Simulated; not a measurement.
**SnF4 (I4/mmm): converging the G0W0 gap**

How do accuracy and time trade against each other in G0W0 on SnF4 (I4/mmm)?

Main program and level: unnamed code; G0W0 on PBE, plane waves, PAW.

Most raw output is cut from this account.

**1. The structure**

It takes space group I4/mmm (No. 139, tetragonal). The conventional cell has a = 4.050 Å, b = 4.050 Å, c = 7.930 Å, α = 90.00°, β = 90.00°, γ = 90.00°. Nearest to Sn lie 6 F at 1.88 to 2.02 Å. Nearest to F lie 1 Sn at 1.88 Å. F has 2 Sn at 2.02 Å nearest. Farther neighbours and most contacts between anions are not listed.

As a file:

```cif
data_structure
_symmetry_space_group_name_H-M 'P 1'
_symmetry_Int_Tables_number 1
_cell_length_a 4.8911
_cell_length_b 4.8911
_cell_length_c 4.8911
_cell_angle_alpha 131.085
_cell_angle_beta 131.085
_cell_angle_gamma 71.679
_cell_volume 65.04
loop_
_atom_site_label
_atom_site_type_symbol
_atom_site_fract_x
_atom_site_fract_y
_atom_site_fract_z
_atom_site_occupancy
Sn1 Sn 0.00000 0.00000 0.00000 1
F2 F 0.23700 0.23700 0.00000 1
F3 F 0.76300 0.76300 0.00000 1
F4 F 0.50000 0.00000 0.50000 1
F5 F 0.00000 0.50000 0.50000 1
```

The cell and positions come from the Crystallography Open Database and are kept as given unless a step says otherwise. The default PAW set here is soft_2. Its files were made with PBE.

**2. 147 empty bands, screening to 100 eV**

G0W0 replaces the xc potential by the self-energy, built once from these orbitals. Only a window of levels is corrected, while the sums run over the empty bands that the input names.

File input.yaml:

```yaml
crystal:
  lattice:
    - [-2.025, 2.025, 3.965]
    - [2.025, -2.025, 3.965]
    - [2.025, 2.025, -3.965]
  atoms:
    - { symbol: Sn, position: [0.0, 0.0, 0.0] }
    - { symbol: F, position: [0.237, 0.237, 0.0] }
    - { symbol: F, position: [0.763, 0.763, 0.0] }
    - { symbol: F, position: [0.5, 0.0, 0.5] }
    - { symbol: F, position: [0.0, 0.5, 0.5] }
kpoints:
  mp_grid: { grid: [6, 6, 6] }
hamiltonian:
  xc: pbe
scf:
  occupations: { method: fixed }
gw:
  n_empty_bands: 147
  ecut_chi: 100.0
  qp_bands: [v2, c2]
  qp_kpoints: band_edges
  screening: { model: contour_deformation }
```

Command:

```sh
dft run input.yaml --threads 3 --pin off --max-ram 64512MiB --backend cuda --events-out ev --progress --plain --runs-dir out --devices 1 --max-vram 24GiB  # rebuilt from the run's record
```

Elapsed: 24 s, on 1 × NVIDIA H100 80GB HBM3 (shared by 3 runs) with 3 threads of AMD EPYC 7R13 (Zen 3), shared host; peak memory 1.3 GiB; 39 s of CPU time.

This step gave:

* bands summed: 168
* RPA ε∞ on this mesh (eigenvalues): 2.379, 2.384, 2.384
* plane waves in the screening matrix: 131
* q-points in the mesh: 216
* G0W0 gap on the mesh: 6.907 eV
* k of the valence top: 0, 0, -0.5
* k of the conduction bottom: 0, 0, 0
* starting gap on the mesh: 3.561 eV
* Z at the valence top: 0.7625
* Z at the conduction bottom: 0.8485
* least direct G0W0 gap on the computed points: 7.138 eV

The gap on the mesh goes from 3.56 eV to 6.91 eV, a correction of +3.35 eV. Between the two edge states, bare exchange in place of the xc potential would open the gap by 12.47 eV, and correlation takes back 9.12 eV.

**3. 417 empty bands, screening to 200 eV**

Another rung: the empty bands reach about as high as the screening cutoff, so the two stay in balance.

Changes to input.yaml since step 2:

```diff
@@ -18,4 +18,4 @@
 gw:
-  n_empty_bands: 147
-  ecut_chi: 100.0
+  n_empty_bands: 417
+  ecut_chi: 200.0
   qp_bands: [v2, c2]
```

It took 59 s on 1 × NVIDIA H100 80GB HBM3 (shared by 3 runs) with 3 threads; peak memory 2.6 GiB.

Numbers from this step:

* bands summed: 438
* RPA ε∞ on this mesh (eigenvalues): 2.362, 2.362, 2.362
* plane waves in the screening matrix: 429
* q-points in the mesh: 216
* G0W0 gap on the mesh: 6.916 eV
* k of the valence top: 0, 0, -0.5
* k of the conduction bottom: 0, 0, 0
* starting gap on the mesh: 3.561 eV
* Z at the valence top: 0.7603
* Z at the conduction bottom: 0.8441
* least direct G0W0 gap on the computed points: 7.145 eV

Against the run with 6×6×6 mesh, 147 empty bands, screening to 100 eV, the gap moves by +0.009 eV.

**4. Changing the frequency model: 6×6×6 mesh, 417 empty bands, screening to 200 eV, plasmon pole**

A plasmon pole stands in for the full frequency dependence of the screening; this run shows what that costs in accuracy.

Changes to input.yaml since step 3:

```diff
@@ -22,2 +22,2 @@
   qp_kpoints: band_edges
-  screening: { model: contour_deformation }
+  screening: { model: godby_needs }
```

It took 2.7 min on 1 × NVIDIA H100 80GB HBM3 (shared by 3 runs) with 3 threads; peak memory 5 GiB; 5.6 min of CPU time.

Numbers from this step:

```yaml
bands_summed: 438
plasmon_pole_fit_frequency: 29.84 eV
rpa_eps_infinity_on_this_mesh_eigenvalues: 2.362, 2.362, 2.362
plane_waves_in_the_screening_matrix: 429
g0w0_gap_on_the_mesh: 7.069 eV
k_of_the_valence_top: 0, 0, -0.5
k_of_the_conduction_bottom: 0, 0, 0
starting_gap_on_the_mesh: 3.561 eV
least_direct_g0w0_gap_on_the_computed_points: 7.314 eV
```

Against the run with 6×6×6 mesh, 417 empty bands, screening to 200 eV, the gap moves by +0.15 eV.

**5. The runs together**

Times are wall times on 1 × NVIDIA H100 80GB HBM3 (shared by 3 runs) with 3 threads of AMD EPYC 7R13 (Zen 3), shared host, good to a factor of about two.

| mesh | files | frequency | bands summed | cutoff (eV) | start (eV) | G0W0 (eV) | time | host memory (GiB) |
| --- | --- | --- | --- | --- | --- | --- | --- | --- |
| 6×6×6 | default PAW | contour deformation | 168 | 100 | 3.561 | 6.907 | 24 s | 1.3 |
| 6×6×6 | default PAW | contour deformation | 438 | 200 | 3.561 | 6.916 | 59 s | 2.6 |
| 6×6×6 | default PAW | plasmon pole | 438 | 200 | 3.561 | 7.069 | 2.7 min | 5.0 |

How the two edges are built up, in eV (the quasiparticle level is the starting level plus Σx plus Σc less Vxc):

| run | edge | start | Σx | Σc | Vxc | Z | QP |
| --- | --- | --- | --- | --- | --- | --- | --- |
| 168 bands | valence top | 2.71 | -32.59 | 6.31 | -24.43 | 0.76 | 0.86 |
| 168 bands | conduction bottom | 6.27 | -14.88 | -2.81 | -19.19 | 0.85 | 7.77 |
| 438 bands | valence top | 2.71 | -32.59 | 6.08 | -24.43 | 0.76 | 0.63 |
| 438 bands | conduction bottom | 6.27 | -14.88 | -3.03 | -19.19 | 0.84 | 7.55 |

**6. Summary of results**

| Quantity | Value |
| --- | --- |
| 168 bands, 100 eV | 6.907 eV |
| 438 bands, 200 eV | 6.916 eV |
| estimated limit in bands and cutoff | 6.92 eV |
| mesh and start | 6×6×6, PBE |

What this shows: A line in one over the bands through the two rungs gives 6.92 eV, +0.01 eV from the top rung; with two points alone it is an unchecked estimate. The rungs stand 0.01 eV (168 bands) and 0.01 eV (438 bands) from it. From 168 to 438 bands the gap moves by +0.01 eV while the time grows 2.5-fold. Σc changes by −0.23 eV at the valence top and −0.22 eV at the conduction bottom, so the levels themselves move more than the gap between them. The plasmon-pole model gives +0.15 eV against contour deformation, 5 % of the correction, and saved no time in this program. The many-body steps are scalar-relativistic: spin-orbit coupling is not in them.

[Paths, hosts, dates, memory and timing lines, banners, echoed tables and standing remarks are left out of the program output.]

[Logs are printed without paths, hosts, clocks, repeated set-up lines and the standing remarks that a program may print on its own settings, such as how far it seeks lower states.]

[Runs of the session that timed out or met a known fault of the program may be left out.]

[Cells called generated may have been cut or substituted from an entry of the Crystallography Open Database or the Materials Project.]

[Hosts, paths, dates, database ids (printed as entryN), source tags and the programs' standing remarks are cut or masked in the printed files.]
